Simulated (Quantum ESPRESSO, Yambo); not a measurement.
Two runs on BaS (Fm-3m).

```cif
data_structure
_symmetry_space_group_name_H-M 'P 1'
_symmetry_Int_Tables_number 1
_cell_length_a 4.5166
_cell_length_b 4.5166
_cell_length_c 4.5166
_cell_angle_alpha 60.000
_cell_angle_beta 60.000
_cell_angle_gamma 60.000
_cell_volume 65.15
loop_
_atom_site_label
_atom_site_type_symbol
_atom_site_fract_x
_atom_site_fract_y
_atom_site_fract_z
_atom_site_occupancy
Ba1 Ba 0.00000 0.00000 0.00000 1
S2 S 0.50000 0.50000 0.50000 1
```

The cell and positions come from the Crystallography Open Database and are kept as given unless a step says otherwise. Spin-orbit coupling is left out unless a run names it.

The first (Yambo, G0W0 on PBE, norm-conserving files, 4×4×4 mesh, 178 bands, screening to 176.9 eV, Godby-Needs plasmon pole) moved the gap on the mesh from 2.15 eV to 3.58 eV.

Question: What gap does the second give (Yambo, G0W0 on PBE with spin-orbit coupling, norm-conserving files, 4×4×4 mesh, 136 bands, screening to 108.8 eV, Godby-Needs plasmon pole)?

3.35 eV, that is −0.23 eV from the first. Spin-orbit coupling splits the edge states.

In the G0W0 run levels were corrected at 2 k points alone, so a gap called «on the mesh» is the least over those, and an edge elsewhere would be missed.

Wall times in the study that this comes from, which may hold more runs than are used here (BaS, 2 atoms, cutoff 40 Ry), on shared hosts:

| program | run | level | k-mesh | bands | screening cutoff | frequencies | hardware | wall time |
| --- | --- | --- | --- | --- | --- | --- | --- | --- |
| Quantum ESPRESSO's pw.x | SCF | PBE | 6×6×6 | – | – | – | 4 MPI ranks of Arm Neoverse V1 | 3 s |
| Quantum ESPRESSO's pw.x | states at fixed density | PBE | 4×4×4 | 178 | – | – | 4 MPI ranks of Arm Neoverse V1 | 8.9 s |
| Quantum ESPRESSO's pw.x | SCF | PBE, spin-orbit | 6×6×6 | – | – | – | 4 MPI ranks of Arm Neoverse V1 | 10 s |
| Quantum ESPRESSO's pw.x | states at fixed density | PBE, spin-orbit | 4×4×4 | 356 | – | – | 4 MPI ranks of Arm Neoverse V1 | 52 s |

Each time is that of one step. Some steps read the files of earlier runs, which need not all be listed here.

[Paths, hosts, dates, memory and timing lines, banners, echoed tables and standing remarks are left out of the program output.]

[Logs are printed without paths, hosts, clocks, repeated set-up lines and the standing remarks that a program may print on its own settings, such as how far it seeks lower states.]

[Runs of the session that timed out or met a known fault of the program may be left out.]

[Hosts, paths, dates, database ids (printed as entryN), source tags and the programs' standing remarks are cut or masked in the printed files.]

[This study's Quantum ESPRESSO runs used version 7.5.]
